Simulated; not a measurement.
# I_S (0) in a 56-atom cell of SrAl2S4 (Cccm), part 2 of 2

How does the lattice of SrAl2S4 (Cccm) respond to I_S at charge 0, and which states lie at the filling edge? The model is a cell of 56 host atoms with 1 S taken out and 1 I put in.

Plane-wave PAW DFT, PBEsol; relaxation and single points of a defect supercell.

So far: Set-up; Relaxing the atoms, PBEsol.

## 3. Single point on the relaxed structure

Level of this step: plane-wave PAW DFT, PBEsol; single point of a neutral defect supercell on the structure relaxed with PBEsol.

The relaxed structure is kept and the sampling changed to a 2×2×2 shifted mesh. This run also reports how far each state near the gap is spread, and the spin density at the nuclei.

The sampling is now a 2×2×2 shifted mesh.

q0_M1.point/input.yaml

```yaml
crystal:
  checkpoint: "../q0_M1.relax.run"
  host: checkpoint
basis:
  ecutwfc: 420
  xc_grid: 2
hamiltonian:
  xc: pbesol
kpoints:
  mp_grid: { grid: [2, 2, 2], shift: [0.5, 0.5, 0.5] }
magnetization:
  spin_polarized: true
  initial_magnetization: 1
  spin_locking: { lock_magnetization: hard }
scf:
  occupations: { method: fermi_dirac, width: 0.01 }
  max_iter: 80
output:
  forces: true
  eigenvalues: true
  charged_corrections:
    epsilon: [5.15, 4.65, 4.64]
    static_epsilon: [9.32, 8.46, 7.92]
    defect_position: [0.323636, 0.676364, 0.591067]
  eigenstates: { localisation: true }
  populations: true
  efg: {}
  band_densities: [{ bands: [v1, v1] }, { bands: [c1, c1] }]
  write_density: true
  write_potential: true
  volumetric_format: npy
checkpoint:
  read: "../q0_M1.relax.run"
  write: "../q0_M1.point.run"
  compress: false
  write_wavefunctions: false
  write_every: 100000
```

Run with:

```
$ dft run input.yaml --threads 4 --pin off --max-ram 7536MiB --backend cpu --events-out ev --progress --plain --runs-dir out
```

Numbers of over 12 decimals in the logs are rounded to 6 here.

The program printed:

```text
[...]
crystal.checkpoint: the structure is that of <dir>, a `relax` run, at its step 13: its result, under pbesol at a charge of 0 e; 56 atoms read, 0 with a starting moment; crystal.structure_sha256 for this input is
Sr, I: output.efg is read without spin–orbit coupling, which moves field gradients at and beside such atoms by some per cent and up to a factor of two; PAW files take it under magnetization.noncollinear and magnetization.spin_orbit
[...]
Crystal: 56 atoms, lattice volume = 1277.713 Å³
Basis set: ecut = 420 eV, 24919 PW (Γ), exchange–correlation on 200×162×160 points (8 copies of the dense FFT grid, shifted against one another)
Bands: 222, of which v1, the nominal top of the filled ones, is band 166 counted from 1 (165 counted from 0)
Symmetry: 1 space group operations
[...]
k-points: 4 of 8 (time reversal used)
[...]
Stability of the state it starts from, as read at its close in the collinear treatment: not read negative (Ritz values of 1 − χ₀K, real part plus size of imaginary part, from 1.0 to 2.0, by its mixing steps under no symmetry); [...]
Starting moments: Σ|m| = 1 μB on 56 of 56 sites; this step starts from the density that it was given
[...]
iter 1 solved again at ethr=6.81e-7 eV; its pass at ethr=3.10e-3 eV (dr2=2.25e-3 eV) is discarded
[...]
SCF iter   6: F=-71273.794852 eV  HF=-71273.794852 eV  |F-HF|=4.75e-8  |Δ(HF+E_count)|=   3.63e-7  Δρ=4.80e-7 (↑4.80e-7 ↓4.79e-7)  dr2=2.81e-8  dr2_m=2.59e-10  M=1.000 μB ∫|m|=1.051 μB  ethr=3.02e-11  ⟨swp⟩=17.1  Hψ=15465  notcnv=0
SCF 1 converged in 6 iterations: F = -71273.794852 eV  dr2 = 2.81e-8
[...]
SCF converged after 6 iterations
[...]
Magnetization: 1.0000 μB (166.0000 up, 165.0000 down)
Absolute magnetization: 1.0507 μB (∫|ρ↑−ρ↓|, with the PAW one-centre terms)
[...]
Per-site moments (μB) at R_I (Å): [(0.00142801, 1.253771), (0.026727, 1.261235), (0.000860549, 1.251340), [... 53 left out ...]
Free energy (F): -71273.794852 eV
[...]
Internal energy: -71273.794852 eV  (E = F + TS)
E sigma→0 (E₀):  -71273.794852 eV
Fermi energy:    7.895757 (↑ 8.058130, ↓ 6.396755) eV
[...]
--- Forces (eV/Å), atoms counted from 1 ---
  atom   1  Sr    -0.00523036    -0.00301453     0.00134165
  atom   2  Sr     0.00060551     0.00645967    -0.02381090
  [... 3 atoms left out ...]
  atom   6  Sr     0.00151607     0.00202293     0.00301397
  [... 3 atoms left out ...]
  atom  10  Al     0.03410125     0.01200219    -0.00145720
  [... 1 atom left out ...]
  atom  12  Al     0.01164502     0.01234288    -0.00013211
  atom  13  Al    -0.02226249    -0.00769671    -0.00114144
  [... 12 atoms left out ...]
  atom  26  I      0.03396222    -0.01307590     0.00905895
  [... 2 atoms left out ...]
  atom  29  S     -0.03289164     0.01406399    -0.00475669
  atom  30  S     -0.00634609    -0.00453035    -0.00665496
  atom  31  S     -0.03171974    -0.00530588    -0.00920309
  [... 24 atoms left out ...]
  atom  56  S     -0.02504660    -0.01449228    -0.03025634
  max |Σ_I F_I| component: 1.52e-5 eV/Å
--- PAW observables at the nuclei: V_zz in 10²¹ V/m², potentials from the cell's mean, atoms counted from 1 ---
  [... 2 lines on atoms farther from the defect left out ...]
  atom   2  Sr V_zz =    +3.967623   η = 0.1888   by run symmetry: allowed
            electrostatic potential = -5506.365072 V   contact ρ = 400379.969511 e/Å³   contact ρ_s (e/Å³): all electrons +0.099780, valence +0.097998
  [... 6 lines on atoms farther from the defect left out ...]
  atom   6  Sr V_zz =    +3.765816   η = 0.4561   by run symmetry: allowed
[...]
atom  10  Al V_zz =    +1.920026   η = 0.4056   by run symmetry: allowed
[...]
atom  12  Al V_zz =    -1.338153   η = 0.2287   by run symmetry: allowed
[...]
atom  13  Al V_zz =    +2.537045   η = 0.4464   by run symmetry: allowed
[...]
atom  26  I  V_zz =   +28.040927   η = 0.1832   by run symmetry: allowed
[...]
atom  29  S  V_zz =    -6.122841   η = 0.3783   by run symmetry: allowed
[...]
atom  30  S  V_zz =    -4.933642   η = 0.5754   by run symmetry: allowed
[...]
atom  31  S  V_zz =    -4.501523   η = 0.8997   by run symmetry: allowed
[...]
atom  56  S  V_zz =    -5.356936   η = 0.1832   by run symmetry: allowed
[...]
--- Band table (eV; the first three rows and the last of 8) ---
[...]
[... further k-points left out ...]
--- Löwdin populations: 56 sites ---
  site symbol       q [e]    m [muB]
     0     Sr      8.3203     0.0011
     1     Sr      8.3177     0.0034
  [... 3 atoms left out ...]
     5     Sr      8.3336     0.0002
  [... 3 atoms left out ...]
     9     Al      2.7995     0.5378
  [... 1 atom left out ...]
    11     Al      2.4929     0.0105
    12     Al      2.5390     0.0146
  [... 12 atoms left out ...]
    25      I     17.0161     0.0750
  [... 2 atoms left out ...]
    28      S      6.5223     0.0302
    29      S      6.5854     0.0002
    30      S      6.5942     0.0058
  [... 24 atoms left out ...]
    55      S      6.5752     0.0169
  spilling = 0.012359 (of n_electrons = 331.000000)
--- Band densities, each state counted as filled ---
  window                                       electrons  max residual (eV)  cut levels
  bands: [v1, v1]                    1.000000 + 1.000000             4.4e-4           0
  bands: [c1, c1]                    1.000000 + 1.000000             4.3e-4           0
```

Run time: 3.3 min. Hardware: 4 threads of Arm Neoverse V1, shared host; peak memory 5.5 GiB; 12 min of CPU time.

Reading the cycles: dr2 is the Hartree energy of the density residual (eV), the measure of convergence; HF is the Harris–Foulkes estimate of the energy, which meets the free energy F at convergence.

Under PBEsol at a 2×2×2 shifted mesh the largest force component on this structure is 0.05 eV/Å.

From eigenstates.tsv, first k-point; energies on the run's zero. The participation number counts the atoms that a state is spread over, of 56; bands count from 0.

| spin | band | energy (eV) | occupation | participation | largest share on | share |
| --- | --- | --- | --- | --- | --- | --- |
| down | 159 | 4.256 | 1.00 | 23.8 | I26 | 0.09 |
| down | 160 | 4.396 | 1.00 | 32.6 | S54 | 0.07 |
| down | 161 | 4.436 | 1.00 | 27.3 | S44 | 0.07 |
| down | 162 | 4.463 | 1.00 | 29.3 | S33 | 0.05 |
| down | 163 | 4.510 | 1.00 | 26.9 | S43 | 0.06 |
| down | 164 | 4.594 | 1.00 | 18.9 | S31 | 0.10 |
| down | 165 | 8.210 | 0.00 | 8.8 | Al10 | 0.29 |
| down | 166 | 8.575 | 0.00 | 41.0 | Sr5 | 0.06 |
| down | 167 | 8.627 | 0.00 | 43.4 | Sr6 | 0.06 |
| down | 168 | 8.721 | 0.00 | 44.2 | Al19 | 0.05 |
| down | 169 | 8.757 | 0.00 | 37.5 | Al13 | 0.08 |
| up | 160 | 4.388 | 1.00 | 32.3 | S54 | 0.07 |
| up | 161 | 4.428 | 1.00 | 29.0 | S44 | 0.07 |
| up | 162 | 4.460 | 1.00 | 29.3 | S52 | 0.05 |
| up | 163 | 4.507 | 1.00 | 26.8 | S43 | 0.06 |
| up | 164 | 4.574 | 1.00 | 20.1 | S31 | 0.10 |
| up | 165 | 7.576 | 1.00 | 6.3 | Al10 | 0.34 |
| up | 166 | 8.562 | 0.00 | 41.0 | Sr5 | 0.06 |
| up | 167 | 8.604 | 0.00 | 41.7 | Sr6 | 0.07 |
| up | 168 | 8.702 | 0.00 | 48.6 | Al13 | 0.04 |
| up | 169 | 8.731 | 0.00 | 44.1 | Al13 | 0.05 |
| up | 170 | 8.765 | 0.00 | 51.0 | Al9 | 0.03 |

Under PBEsol at the first k-point of a 2×2×2 shifted mesh, the highest filled state is spin up, spread over 6 of 56 atoms, and the lowest empty one, 0.63 eV above it, is spin down, spread over 9 of 56 atoms.

Valence electrons by atom (Löwdin), nearest atoms first, with the excess over far atoms of the same element, which can also hold differences between inequivalent host sites (the log counts sites from 0):

| atom | distance from the centre (Å) | electrons | excess |
| --- | --- | --- | --- |
| I26 | 0.68 | 17.016 | - |
| Al10 | 2.37 | 2.800 | 0.344 |
| Al13 | 2.51 | 2.539 | 0.083 |
| Sr2 | 3.09 | 8.318 | -0.006 |
| S30 | 3.25 | 6.585 | 0.017 |
| Sr6 | 3.28 | 8.334 | 0.010 |
| S29 | 3.45 | 6.522 | -0.046 |
| S56 | 3.65 | 6.575 | 0.007 |

The largest moments in the atoms' spheres: Al10 0.14, S46 0.05, I26 0.05, Sr2 0.03, S29 0.02, S56 0.01 μB.

Isotropic hyperfine couplings from the contact spin densities (Fermi contact term with core polarisation, no dipolar part), the largest:

| atom | isotope | distance from the centre (Å) | contact spin density (e/Å³) | A (MHz) |
| --- | --- | --- | --- | --- |
| Al10 | 27Al | 2.37 | 6.06 | 1046.5 |
| I26 | 127I | 0.68 | 2.09 | 279.5 |
| Al13 | 27Al | 2.51 | 0.358 | 61.8 |
| S46 | 33S | 4.04 | 0.774 | 39.4 |
| Al20 | 27Al | 5.69 | 0.125 | 21.7 |
| Al15 | 27Al | 5.93 | 0.112 | 19.3 |
| S31 | 33S | 3.80 | 0.347 | 17.6 |
| Al14 | 27Al | 3.88 | 0.0970 | 16.8 |
| S29 | 33S | 3.45 | 0.309 | 15.7 |
| Al23 | 27Al | 5.62 | 0.0815 | 14.1 |

Spin density in the ab plane at fractional z = 0.591, through the centre, with atoms of Sr and Al and I and S within 0.45 Å of it.

Values in e/Å³, 13 rows by 16 columns, each cell a mean:
```
0.00 0.00 0.02 0.03 0.01 0.00 0.00 0.00 0.00 0.00 0.00 0.00 0.00 0.00 0.00 0.00
0.00 0.00 0.03 0.11 0.04 0.01 0.00 0.00 0.00 0.00 0.00 0.00 0.00 0.00 0.00 0.00
0.00 0.00 0.02 0.07 0.05 0.01 0.00 0.00 0.00 0.00 0.00 0.00 0.00 0.00 0.00 0.00
0.00 0.00 0.00 0.00 0.00 0.00 0.00 0.00 0.00 0.00 0.00 0.00 0.00 0.00 0.00 0.00
0.00 0.00 0.00 0.00 0.01 0.01 0.01 0.00 0.00 0.00 0.00 0.00 0.00 0.00 0.00 0.00
0.00 0.00 0.00 0.00 0.00 0.00 0.01 0.00 0.00 0.00 0.00 0.00 0.00 0.00 0.00 0.00
0.00 0.00 0.00 0.00 0.00 0.00 0.02 0.02 0.00 0.00 0.00 0.00 0.00 0.00 0.00 0.00
0.00 0.00 0.00 0.00 0.00 0.00 0.01 0.01 0.01 0.00 0.00 0.00 0.00 0.00 0.00 0.00
0.00 0.00 0.00 0.00 0.00 0.00 0.00 0.00 0.00 0.00 0.00 0.00 0.00 0.00 0.00 0.00
0.00 0.00 0.00 0.00 0.00 0.00 0.00 0.00 0.00 0.00 0.00 0.00 0.00 0.00 0.00 0.00
0.00 0.00 0.00 0.00 0.00 0.00 0.00 0.00 0.00 0.00 0.00 0.00 0.00 0.00 0.00 0.00
0.00 0.01 0.01 0.00 0.00 0.00 0.00 0.00 0.00 0.00 0.00 0.00 0.00 0.00 0.00 0.00
0.00 0.00 0.01 0.00 0.00 0.00 0.00 0.00 0.00 0.00 0.00 0.00 0.00 0.00 0.00 0.00
```
Columns run along a (14.7 Å), rows up along b (12.0 Å). Atoms in or near the plane, at fractional coordinates: Sr at (0.36, 0.89), Sr at (0.87, 0.38), Al at (0.12, 0.90), Al at (0.63, 0.37), Al at (0.13, 0.37), Al at (0.63, 0.87), I at (0.37, 0.60), S at (0.83, 0.17), S at (0.34, 0.16), S at (0.84, 0.66).

Valence density in the ab plane at fractional z = 0.591, through the centre, with atoms of Sr and Al and I and S within 0.45 Å of it. It is the smooth field of the valence electrons, not physical close to the nuclei.

Ten steps, logarithmic in the rise over the least value, from '0' (0 e/Å³) to '9' (16 e/Å³), each cell a mean:
```
00111122110123331100001112222110000000000
01110011110124554310011111111100000000000
00111001111013566531011111011100000000000
00011111111101456642101111101110000000000
00000111111110124443100011111222110000000
00000000111111111221100000011233322100000
00000000012233211000000000001134444310000
01111000012345532100011111000123433431000
01233210001358985310012232210012343443100
01233332100136998531011334321000134443100
00123433100013577632101234432100012222110
00112333210001234432111123333210011111100
00111222110000011221111112222111123321000
01111111110000000011011111121110135554200
01111101110000000000001110011100024566521
01111111111000000000000111001111012456542
10011111222210000000000011111222211134442
10000011223332100000000000011233332111221
11111000123444321000000000001124444321000
11222100012443342100011111000013432432100
01233321001244343210012233210001343443100
01233332100123443210011334321000123443210
00123332110011222210001234432100001222110
00112222110011111100000123332100000001000
```
Columns run along a (14.7 Å), rows up along b (12.0 Å). Atoms in or near the plane, at fractional coordinates: Sr at (0.36, 0.89), Sr at (0.87, 0.38), Al at (0.12, 0.90), Al at (0.63, 0.37), Al at (0.13, 0.37), Al at (0.63, 0.87), I at (0.37, 0.60), S at (0.83, 0.17), S at (0.34, 0.16), S at (0.84, 0.66).

Electrostatic potential energy in the ab plane at fractional z = 0.591, through the centre, with atoms of Sr and Al and I and S within 0.45 Å of it. With pseudopotentials it is smooth inside the atoms' cores, unlike the true potential.

Values in eV, 13 rows by 16 columns, each cell a mean:
```
  6  -9  -5   7   3 -17  -7   7   7  -2  -1   7  10  10  10  10
  9  -2  -6  -2   6 -18 -31  -5   7  -3  -9  -1  10  10  10  10
 10   9   0   0   8   4 -15  -8   7   7  -5  -6   5  10  10  10
 10  10   9   7   0  -1   5   5   8   9   8   5 -17 -12   8   9
  8   4   8   9  -4  -2  -4   8   8   3   8   9  -5 -28  -5   9
  9  -2  -7   9   7  -4  -3   0   9  -4 -10   8   8   0   1   9
  8   4   1   7  10   7  -2   2   6   2  -1   6   5  -2   4   9
  7  -5  -8   5  10  10  10   9   6  -8  -6   5   5 -23 -24   2
  7   3  -9  -6   8  10  10  10  10   0  -8  -5   7  -4 -28 -13
  7   9   4   0  -5   3  10   9  10   9   2   0  -6   0   1  -1
  8   6   9   8 -15 -25   2   9   9   8   9   8 -14 -25   0   8
  9  -3  -1   9   6 -17  -7   9   8  -4   0  10   7 -15  -9   9
  7   3   1   7   6   5   6   9   9   2  -8   7  10   9   8   9
```
Columns run along a (14.7 Å; values clipped at the 3rd and 97th percentile), rows up along b (12.0 Å). Atoms in or near the plane, at fractional coordinates: Sr at (0.36, 0.89), Sr at (0.87, 0.38), Al at (0.12, 0.90), Al at (0.63, 0.37), Al at (0.13, 0.37), Al at (0.63, 0.87), I at (0.37, 0.60), S at (0.83, 0.17), S at (0.34, 0.16), S at (0.84, 0.66).

From the caveats of place-levels on the PBEsol run of this state at a 2×2×2 shifted mesh, each cut to its opening words:

- charge 0 (1 μB): its displacements don't fall off away from the defect: farther atoms stand 0.042 Å off the host's places

## 4. What came out

| Property | Result |
| --- | --- |
| charge | 0 |
| total moment | 1.00 μB, locked in the input |
| energy gained in the first finished relaxation of this state as set up | 2.74 eV, from the randomly displaced start |
| largest displacement from the ideal sites | 0.68 Å |
| neighbours of I26 | Al 2.57, Al 3.01, Sr 3.22, S 3.22, Al 3.26, S 3.48, Sr 3.50, S 3.51 Å |
| move of I26 off its site | 0.68 Å |
| highest filled state at the first k-point | spin up, spread over 6 of 56 atoms |
| lowest empty state at the first k-point | 0.63 eV above it, spin down, spread over 9 of 56 atoms |
| largest contact hyperfine coupling | 1046 MHz (27Al, Al10) |

At charge 0 the cell relaxes by 2.74 eV from its start (a figure that depends in part on that start) in its first finished relaxation; after the last one (PBEsol) atoms stand up to 0.68 Å from the ideal sites; at the first k-point the highest filled state is spread over 6 of 56 atoms and the lowest empty one lies 0.63 eV above it. place-levels (PBEsol) holds charge 0 at 1 μB, and puts (+1/0) at 3.34 eV above the valence top, with a gap of 3.80 eV. The energy fell by 2.741 eV from the randomly displaced start; against the sites as typed, I26 ends farthest off, by 0.68 Å, once the mean shift is taken out. I26 ends 0.68 Å from where it was put, so the defect's name tells the start alone. Limits: PBEsol makes the gap too small and tends to spread out bound carriers; spin–orbit coupling, which can matter with heavy atoms, is left out.

[Logs are printed without paths, hosts, clocks, repeated set-up lines and the standing remarks that a program may print on its own settings, such as how far it seeks lower states.]

[Hosts, paths, dates, database ids (printed as entryN), source tags and the programs' standing remarks are cut or masked in the printed files.]

[A defect's name tells the site on which it was built; relaxed atoms can leave that site.]

[For some hosts the program warned that the k-mesh of the response run may be too coarse for force constants and the static dielectric constant; such warnings are not shown here.]
